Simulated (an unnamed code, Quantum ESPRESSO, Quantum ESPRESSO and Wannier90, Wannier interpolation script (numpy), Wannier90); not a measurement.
# Fe4N: intrinsic Hall effects

Wanted: a Wannier model of Fe4N with spin–orbit coupling, checked against the run, and its Hall response.

Main program and level: Quantum ESPRESSO and Wannier90; PBE, plane waves, spinors with spin–orbit coupling; Wannier interpolation.

### 1. Set-up

It takes space group Pm-3m (No. 221, cubic). Conventional cell: a = 3.674 Å, b = 3.674 Å, c = 3.674 Å, α = 90.00°, β = 90.00°, γ = 90.00°. Nearest to Fe lie 2 N at 1.84 Å. Fe has 12 Fe at 2.60 Å nearest. Nearest to N lie 6 Fe at 1.84 Å. Farther neighbours and most contacts between anions are not listed.

The cell is taken from the Materials Project. The cell comes from a database of computed structures and need not be a phase that has been made.

### 2. Self-consistent run

Without spin–orbit coupling the anomalous Hall conductivity of a collinear magnet vanishes, so the run uses two-component states. It also sets the energy scale for the windows of the Wannier step. With the coupling on, the direction of the moments lowers the symmetry and decides which components may be finite.

Starting order: parallel moments, majority spin along (0.58, 0.58, 0.58).

File scf.in:

```
&control
  calculation = 'scf', prefix = 'w', outdir = './tmp', pseudo_dir = './pseudo'
/
&system
  ibrav = 0, nat = 5, ntyp = 2
  ecutwfc = 77
  occupations = 'smearing', smearing = 'fd', degauss = 0.003675
  nbnd = 115
  noncolin = .true., lspinorb = .true.
  starting_magnetization(1) = 0.262, angle1(1) = 54.7356, angle2(1) = 45.0000
/
&electrons
  conv_thr = 1e-09, mixing_beta = 0.4, mixing_mode = 'plain', electron_maxstep = 100
/
CELL_PARAMETERS angstrom
 3.67367300 0.00000000 0.00000000
 0.00000000 3.67367300 0.00000000
 0.00000000 0.00000000 3.67367300
ATOMIC_SPECIES
 Fe 1.0 Fe.upf
 N 1.0 N.upf
ATOMIC_POSITIONS crystal
 Fe 0.00000000 0.50000000 0.50000000
 Fe 0.50000000 0.50000000 0.00000000
 Fe 0.50000000 0.00000000 0.50000000
 Fe 0.00000000 0.00000000 0.00000000
 N 0.50000000 0.50000000 0.50000000
K_POINTS automatic
 6 6 6 0 0 0
```

Launch:

```sh
> OMP_NUM_THREADS=1 mpirun -n 4 pw.x -nk 4 -in scf.in > scf.out
```

The program printed:

```text
[excerpt: banner, timings and solver notes left out]
Program PWSCF v.7.5 starts
     bravais-lattice index     =            0
     lattice parameter (alat)  =       6.9422  a.u.
     unit-cell volume          =     334.5785 (a.u.)^3
     number of atoms/cell      =            5
     number of atomic types    =            2
     number of electrons       =        69.00
     number of Kohn-Sham states=          115
     kinetic-energy cutoff     =      77.0000  Ry
     charge density cutoff     =     308.0000  Ry
     scf convergence threshold =      1.0E-09
     mixing beta               =       0.4000
     number of iterations used =            8  plain     mixing
     Exchange-correlation= PBE
                           (   1   4   3   4   0   0   0)
     Noncollinear calculation with spin-orbit
     celldm(1)=   6.942236  celldm(2)=   0.000000  celldm(3)=   0.000000
     celldm(4)=   0.000000  celldm(5)=   0.000000  celldm(6)=   0.000000
     crystal axes: (cart. coord. in units of alat)
               a(1) = (   1.000000   0.000000   0.000000 )
               a(2) = (   0.000000   1.000000   0.000000 )
               a(3) = (   0.000000   0.000000   1.000000 )
     reciprocal axes: (cart. coord. in units 2 pi/alat)
               b(1) = (  1.000000  0.000000  0.000000 )
               b(2) = (  0.000000  1.000000  0.000000 )
               b(3) = (  0.000000  0.000000  1.000000 )
     PseudoPot. # 1 for Fe read from file:
     ./pseudo/Fe.upf
     Pseudo is Norm-conserving + core correction, Zval = 16.0
     Generated using ONCVPSP code by D. R. Hamann
     PseudoPot. # 2 for N  read from file:
     ./pseudo/N.upf
     Pseudo is Norm-conserving + core correction, Zval =  5.0
     Generated using ONCVPSP code by D. R. Hamann
     atomic species   valence    mass     pseudopotential
     Fe               16.00     1.00000     Fe( 1.00)
     N                 5.00     1.00000     N ( 1.00)
     12 Sym. Ops., with inversion, found
   Cartesian axes
     site n.     atom                  positions (alat units)
         1        Fe     tau(   1) = (   0.0000000   0.5000000   0.5000000  )
         2        Fe     tau(   2) = (   0.5000000   0.5000000   0.0000000  )
         3        Fe     tau(   3) = (   0.5000000   0.0000000   0.5000000  )
         4        Fe     tau(   4) = (   0.0000000   0.0000000   0.0000000  )
         5        N      tau(   5) = (   0.5000000   0.5000000   0.5000000  )
     number of k points=    32  Fermi-Dirac smearing, width (Ry)=  0.0037
[... cut ...]
    27.7298  28.6217  28.6332  28.6339  29.5189  29.5201  33.3053  33.7284
    34.8964  34.8998  35.3728  35.3753  37.4978  37.8473  37.8563  38.0099
    38.2109  38.2147  38.3846  38.5729  38.6707  38.6725  39.1019  39.2638
    39.2728  39.3974  41.9195
          k =-0.3333-0.5000 0.3333 (  3818 PWs)   bands (ev):
   -69.5210 -69.2029 -69.1983 -69.1937 -66.8530 -66.8481 -66.8431 -66.3248
   -36.3296 -36.1695 -36.0678 -36.0335 -35.8873 -35.6457 -35.5809 -35.5428
   -35.1586 -34.8645 -34.8315 -34.7811 -33.4617 -33.2731 -33.2559 -32.7922
   -32.7453 -32.7015 -32.6304 -32.3390 -32.3133 -32.2337 -32.1579 -31.8132
     2.4035   2.5536  10.0122  10.3979  10.5278  10.5663  10.9937  11.0883
    14.1814  14.9120  15.0225  15.1984  15.2369  15.7973  16.1296  16.1886
    16.2822  16.4351  16.4758  16.4945  16.6416  16.7064  16.7358  17.1122
    17.5161  17.6612  17.7329  17.7525  17.7782  17.8523  18.1432  18.1560
    18.2645  18.3548  18.3868  18.8244  18.8761  18.9335  19.0215  20.1972
    20.4487  20.5697  20.5885  20.7875  20.8085  20.9530  21.0794  21.0915
    22.0115  22.2819  22.4738  22.7760  23.7052  23.9355  25.8878  27.1861
    27.2254  28.0297  28.5911  29.2211  29.4777  30.1685  32.6149  32.9793
    35.5051  35.8298  36.7324  36.9040  37.0199  37.2617  37.5179  37.7697
    37.9906  38.2615  38.2972  38.7280  38.9133  39.2087  40.3737  40.4180
    40.6748  40.7337  40.9289
     the Fermi energy is    19.1060 ev
!    total energy              =   -1023.31088684 Ry
     estimated scf accuracy    <          6.0E-10 Ry
     smearing contrib. (-TS)   =      -0.00330749 Ry
     internal energy E=F+TS    =   -1023.30757935 Ry
     The total energy is F=E-TS. E is the sum of the following terms:
     one-electron contribution =    -416.92506942 Ry
     hartree contribution      =     253.99255716 Ry
     xc contribution           =    -148.76160779 Ry
     ewald contribution        =    -711.61345931 Ry
     total magnetization       =     5.37     5.37     5.37 Bohr mag/cell
     absolute magnetization    =     9.68 Bohr mag/cell
     convergence has been achieved in  15 iterations
     XML data file, charge density, pseudopotentials, collected wavefunctions
     Called by init_run:
     Called by electrons:
     Called by c_bands:
     Called by *egterg:
     Called by h_psi:
                                        0.00s GPU  (     407 calls)
     General routines
     Parallel routines
=------------------------------------------------------------------------------=
   JOB DONE.
=------------------------------------------------------------------------------=
=------------------------------------------------------------------------------=
   JOB DONE.
=------------------------------------------------------------------------------=
```

Elapsed: 3.3 min, on 4 MPI ranks of Arm Neoverse V1, shared host.

Numbers from this step:

| Quantity | Value |
| --- | --- |
| Fermi energy | 19.11 eV |
| magnetization | 5.37, 5.37, 5.37 μB |
| absolute magnetization | 9.68 μB |

Spin moment in the sphere by atom:

```csv
atom,x (μB),y (μB),z (μB),size
Fe1,1.14,1.14,1.14,1.97
Fe2,1.14,1.14,1.14,1.97
Fe3,1.14,1.14,1.14,1.97
Fe4,1.54,1.54,1.54,2.67
N5,0.02,0.02,0.02,0.03
```

The run ends ferromagnetic, in the typed pattern.

### 3. States along a path

A path that lies mostly off the mesh serves as the test of the interpolation.

File bands.in:

```
&control
  calculation = 'bands', prefix = 'w', outdir = './tmp', pseudo_dir = './pseudo', verbosity = 'low'
/
&system
  ibrav = 0, nat = 5, ntyp = 2
  ecutwfc = 77
  occupations = 'smearing', smearing = 'fd', degauss = 0.003675
  nbnd = 115
  noncolin = .true., lspinorb = .true.
  starting_magnetization(1) = 0.262, angle1(1) = 54.7356, angle2(1) = 45.0000
/
&electrons
  conv_thr = 1e-09, mixing_beta = 0.4, mixing_mode = 'plain', electron_maxstep = 100, diago_full_acc = .true.
/
CELL_PARAMETERS angstrom
 3.67367300 0.00000000 0.00000000
 0.00000000 3.67367300 0.00000000
 0.00000000 0.00000000 3.67367300
ATOMIC_SPECIES
 Fe 1.0 Fe.upf
 N 1.0 N.upf
ATOMIC_POSITIONS crystal
 Fe 0.00000000 0.50000000 0.50000000
 Fe 0.50000000 0.50000000 0.00000000
 Fe 0.50000000 0.00000000 0.50000000
 Fe 0.00000000 0.00000000 0.00000000
 N 0.50000000 0.50000000 0.50000000
K_POINTS crystal_b
6
 0.00000000 0.00000000 0.00000000 10
 0.00000000 0.50000000 0.00000000 10
 0.50000000 0.50000000 0.00000000 10
 0.00000000 0.00000000 0.00000000 10
 0.50000000 0.50000000 0.50000000 10
 0.00000000 0.50000000 0.00000000 10
```

Launch:

```sh
> OMP_NUM_THREADS=1 mpirun -n 4 pw.x -nk 4 -in bands.in > bands.out
```

The program printed:

```text
[excerpt: banner, timings and solver notes left out]
[banner, memory and clock lines left out]
     bravais-lattice index     =            0
     lattice parameter (alat)  =       6.9422  a.u.
     unit-cell volume          =     334.5785 (a.u.)^3
     number of atoms/cell      =            5
     number of atomic types    =            2
     number of electrons       =        69.00
     number of Kohn-Sham states=          115
     kinetic-energy cutoff     =      77.0000  Ry
     charge density cutoff     =     308.0000  Ry
     Exchange-correlation= PBE
[...]
18.4149  18.4390  18.4635  18.8831  19.2115  19.2135  19.2455  19.5112
    19.5461  19.9065  20.0859  20.5315  20.5630  20.7874  20.9547  21.3595
    21.9631  22.9229  23.3992  24.2840  25.9615  26.0165  26.9128  26.9586
    28.1847  28.4962  29.1618  29.3504  29.5889  29.6020  30.2387  30.2514
    32.6801  33.4788  33.5010  33.9339  36.0260  36.1072  36.6519  36.6736
    36.7537  37.3247  37.5284  38.1238  40.2128  40.6557  41.0318  41.1521
    41.5542  41.6094  41.9881
     XML data file, pseudopotentials, collected wavefunctions
                                        0.00s GPU  (     486 calls)
                                        0.00s GPU  (     486 calls)
```

It took 2.9 min on 4 MPI ranks; 12 min of CPU time.

### 4. Non-self-consistent run

This interface needs every point of a uniform mesh, without symmetry, and many empty states for the outer window.

File nscf.in:

```
&control
  calculation = 'nscf', prefix = 'w', outdir = './tmp', pseudo_dir = './pseudo', verbosity = 'low'
/
&system
  ibrav = 0, nat = 5, ntyp = 2
  ecutwfc = 77
  occupations = 'smearing', smearing = 'fd', degauss = 0.003675
  nbnd = 194
  noncolin = .true., lspinorb = .true.
  starting_magnetization(1) = 0.262, angle1(1) = 54.7356, angle2(1) = 45.0000
  nosym = .true., noinv = .true.
/
&electrons
  conv_thr = 1e-09, mixing_beta = 0.4, mixing_mode = 'plain', electron_maxstep = 100, diago_full_acc = .true.
/
CELL_PARAMETERS angstrom
 3.67367300 0.00000000 0.00000000
 0.00000000 3.67367300 0.00000000
 0.00000000 0.00000000 3.67367300
ATOMIC_SPECIES
 Fe 1.0 Fe.upf
 N 1.0 N.upf
ATOMIC_POSITIONS crystal
 Fe 0.00000000 0.50000000 0.50000000
 Fe 0.50000000 0.50000000 0.00000000
 Fe 0.50000000 0.00000000 0.50000000
 Fe 0.00000000 0.00000000 0.00000000
 N 0.50000000 0.50000000 0.50000000
K_POINTS crystal
64
 0.0000000000 0.0000000000 0.0000000000 0.01562500
 0.0000000000 0.0000000000 0.2500000000 0.01562500
 0.0000000000 0.0000000000 0.5000000000 0.01562500
 ... (the rest of the uniform mesh)
```

Launch:

```sh
> OMP_NUM_THREADS=1 mpirun -n 4 pw.x -nk 4 -in nscf.in > nscf.out
```

The program printed:

```text
[excerpt: banner, timings and solver notes left out]
[banner, memory and clock lines left out]
     bravais-lattice index     =            0
     lattice parameter (alat)  =       6.9422  a.u.
     unit-cell volume          =     334.5785 (a.u.)^3
     number of atoms/cell      =            5
     number of atomic types    =            2
     number of electrons       =        69.00
     number of Kohn-Sham states=          194
     kinetic-energy cutoff     =      77.0000  Ry
     charge density cutoff     =     308.0000  Ry
[...]
61.5414  62.0676  63.6246  63.6758  64.1194  64.1730  64.8477  65.3802
    65.5146  65.6616  65.7342  65.8983  66.3775  66.3968  66.4219  66.4449
    66.8445  66.8889  69.4363  69.7865  69.9673  69.9811  70.4103  70.4215
    71.0720  71.0986  71.4258  71.5487  71.9075  71.9242  71.9288  72.4324
    72.8648  72.8733
     the Fermi energy is    19.0966 ev
     (compare with:    19.1060 eV, computed in scf)
     XML data file, pseudopotentials, collected wavefunctions
                                        0.00s GPU  (     790 calls)
                                        0.00s GPU  (     790 calls)
```

The job ended after 9.7 min (4 MPI ranks).

### 5. Overlaps, projections and spin matrices

Overlaps between neighbouring points give spreads and the position operator; the spin matrices serve the spin current.

File pw2wan.in:

```
&inputpp
  outdir = './tmp', prefix = 'w', seedname = 'w'
  write_mmn = .true., write_amn = .true., write_spn = .true., spn_formatted = .true.
/
```

Launch:

```sh
> OMP_NUM_THREADS=1 mpirun -n 4 pw2wannier90.x -in pw2wan.in > pw2wannier90.out
```

The program printed:

```text
[excerpt: banner, timings and solver notes left out]
[banner, memory and clock lines left out]
     Reading nscf_save data
     ./tmp/w.save/
     IMPORTANT: XC functional enforced from input :
     Exchange-correlation= PBE
                           (   1   4   3   4   0   0   0)
     Any further DFT definition will be discarded
     Please, verify this is what you really want
     Reading collected, re-writing distributed wavefunctions
      Spin CASE ( non-collinear )
  Wannier mode is: standalone
  -----------------
  *** Reading nnkp
  -----------------
[...]
0.000000    0.500000    0.500000  1  1  1    1.000000
[... cut ...]
  *** Compute  A projections
  Number of local k points =       64
  AMN calculated
  ---------------
  *** Compute  M
  ---------------
  Number of local k points =       64
  MMN calculated
  ------------------
  *** Compute  Spin
  ------------------
  Number of local k points =       64
  SPIN calculated
  *** Orbital terms are not computed
  *** SHC terms are not computed
  ----------------
  *** Write bands
  ----------------
  *** Plot info is not printed
  *** Parity info is not printed
  ------------
  *** Stop pp
  ------------
     Internal routines:
     Internal routines:
```

It took 88 s on 4 MPI ranks.

### 6. Wannier90

Wannier90 first disentangles the subspace, then fixes the gauge.

File w.win:

```
num_wann = 80
num_bands = 162
exclude_bands = 1-32
dis_win_max = 71.98
dis_froz_max = 22.11
dis_num_iter = 200
dis_conv_tol = 1e-7
dis_mix_ratio = 0.8
num_iter = 200
conv_tol = 1e-6
conv_window = 4
num_print_cycles = 50
guiding_centres = true
spinors = true
spn_formatted = true
write_u_matrices = true
begin projections
f=0.000000,0.500000,0.500000:s;p;d
f=0.500000,0.500000,0.000000:s;p;d
f=0.500000,0.000000,0.500000:s;p;d
f=0.000000,0.000000,0.000000:s;p;d
f=0.500000,0.500000,0.500000:s;p
end projections
begin unit_cell_cart
ang
 3.67367300 0.00000000 0.00000000
 0.00000000 3.67367300 0.00000000
 0.00000000 0.00000000 3.67367300
end unit_cell_cart
begin atoms_frac
Fe 0.00000000 0.50000000 0.50000000
Fe 0.50000000 0.50000000 0.00000000
Fe 0.50000000 0.00000000 0.50000000
Fe 0.00000000 0.00000000 0.00000000
N 0.50000000 0.50000000 0.50000000
end atoms_frac
mp_grid = 4 4 4
begin kpoints
 0.0000000000 0.0000000000 0.0000000000
 0.0000000000 0.0000000000 0.2500000000
 0.0000000000 0.0000000000 0.5000000000
 ... (the rest of the uniform mesh)
end kpoints
```

Launch:

```sh
> OMP_NUM_THREADS=1 mpirun -n 4 wannier90.x w > wannier90.out
```

The program printed:

```text
[excerpt: banners, tables of k-points and intermediate centres left out]
                                    SYSTEM
                                    ------
                              Lattice Vectors (Ang)
                    a_1     3.673673   0.000000   0.000000
                    a_2     0.000000   3.673673   0.000000
                    a_3     0.000000   0.000000   3.673673
                   Unit Cell Volume:      49.57943  (Ang^3)
                        Reciprocal-Space Vectors (Ang^-1)
                    b_1     1.710328   0.000000   0.000000
                    b_2     0.000000   1.710328   0.000000
                    b_3     0.000000   0.000000   1.710328
 *----------------------------------------------------------------------------*
 |   Site       Fractional Coordinate          Cartesian Coordinate (Ang)     |
 +----------------------------------------------------------------------------+
 | fe   1   0.00000   0.50000   0.50000   |    0.00000   1.83684   1.83684    |
 | fe   2   0.50000   0.50000   0.00000   |    1.83684   1.83684   0.00000    |
 | fe   3   0.50000   0.00000   0.50000   |    1.83684   0.00000   1.83684    |
 | fe   4   0.00000   0.00000   0.00000   |    0.00000   0.00000   0.00000    |
 | n    1   0.50000   0.50000   0.50000   |    1.83684   1.83684   1.83684    |
 *----------------------------------------------------------------------------*
                                ------------
                                K-POINT GRID
                                ------------
             Grid size =  4 x  4 x  4      Total points =   64
 *---------------------------------- MAIN ------------------------------------*
[... cut ...]
  WF centre and spread   48  (  1.841671,  0.000896,  1.871843 )     0.52426062
  WF centre and spread   49  (  1.834680,  0.084900,  1.864766 )     0.52756534
  WF centre and spread   50  (  1.836533,  0.021786,  1.868485 )     0.52398869
  WF centre and spread   51  (  1.720393, -0.068446,  1.835799 )     0.58283882
  WF centre and spread   52  (  1.838575, -0.392852,  1.802807 )     0.73674329
  WF centre and spread   53  (  1.982961,  0.080573,  1.833329 )     0.60434060
  WF centre and spread   54  (  1.846951,  0.071164,  1.834092 )     0.54123157
  WF centre and spread   55  ( -0.056830,  0.191565,  0.556915 )     0.78081304
  WF centre and spread   56  (  0.034332, -0.582698, -0.050150 )     0.75908373
  WF centre and spread   57  ( -0.042311,  0.121781, -0.589332 )     0.77201590
  WF centre and spread   58  (  0.019846, -0.042522,  0.602771 )     0.76789354
  WF centre and spread   59  (  0.608885,  0.024991,  0.018606 )     0.78282039
  WF centre and spread   60  ( -0.604837, -0.013049,  0.002326 )     0.76674583
  WF centre and spread   61  ( -0.033706, -0.606741,  0.052406 )     0.78903352
  WF centre and spread   62  (  0.008628,  0.597919, -0.003923 )     0.76218690
  WF centre and spread   63  ( -0.063818,  0.379819, -0.003193 )     0.69382645
  WF centre and spread   64  ( -0.008422,  0.015541, -0.580568 )     0.75620613
  WF centre and spread   65  (  0.045366,  0.000482, -0.011646 )     0.49118359
  WF centre and spread   66  ( -0.007335, -0.000138,  0.009610 )     0.51528452
  WF centre and spread   67  ( -0.001645, -0.100516, -0.031453 )     0.53737011
  WF centre and spread   68  ( -0.000425,  0.015343,  0.037005 )     0.52161200
  WF centre and spread   69  ( -0.512689, -0.027151,  0.003987 )     0.72920925
  WF centre and spread   70  (  0.583055,  0.012686, -0.015220 )     0.75738179
  WF centre and spread   71  (  0.061598,  0.007334,  0.001063 )     0.50032185
  WF centre and spread   72  ( -0.026872, -0.000886, -0.000460 )     0.51793264
  WF centre and spread   73  (  1.700807,  1.781406,  1.617260 )     0.39825314
  WF centre and spread   74  (  1.633920,  1.940742,  1.857342 )     0.40318468
  WF centre and spread   75  (  1.826414,  1.832547,  2.065519 )     0.41621143
  WF centre and spread   76  (  1.836702,  1.836904,  1.814727 )     0.45400433
  WF centre and spread   77  (  1.984931,  1.835190,  1.830600 )     0.44674370
  WF centre and spread   78  (  2.044394,  1.842891,  1.838042 )     0.41345317
  WF centre and spread   79  (  1.836105,  1.899036,  1.835796 )     0.46332554
  WF centre and spread   80  (  1.833766,  1.725699,  1.837183 )     0.44294896
  Sum of centres and spreads ( 80.821251, 80.835855, 80.833084 )    53.25639462
         Spreads (Ang^2)       Omega I      =    41.092181448
        ================       Omega D      =     0.002164426
                               Omega OD     =    12.162048751
    Final Spread (Ang^2)       Omega Total  =    53.256394625
 Writing checkpoint file w.chk... done
 *---------------------------------------------------------------------------*
 |                               PLOTTING                                    |
 *---------------------------------------------------------------------------*
 *===========================================================================*
 *===========================================================================*
 All done: wannier90 exiting
```

This step gave:

* gauge-invariant spread: 41.09 Å²
* diagonal spread: 0.002164 Å²
* off-diagonal spread: 12.16 Å²
* total spread: 53.26 Å²

[end of part 1 of 3]

[Logs and program files are shortened in this print: banners, set-up blocks, solver, clock and traceback lines can be left out without a mark of their own.]

[Logs are printed without paths, hosts, clocks, repeated set-up lines and the standing remarks that a program may print on its own settings, such as how far it seeks lower states.]

[Hosts, paths, dates, database ids (printed as entryN), source tags and the programs' standing remarks are cut or masked in the printed files.]

[Where a cell is said to come from a database of computed structures, the database is the Materials Project.]

[Lattice constants of own cells that a recipe calls measured were typed without a cited source.]
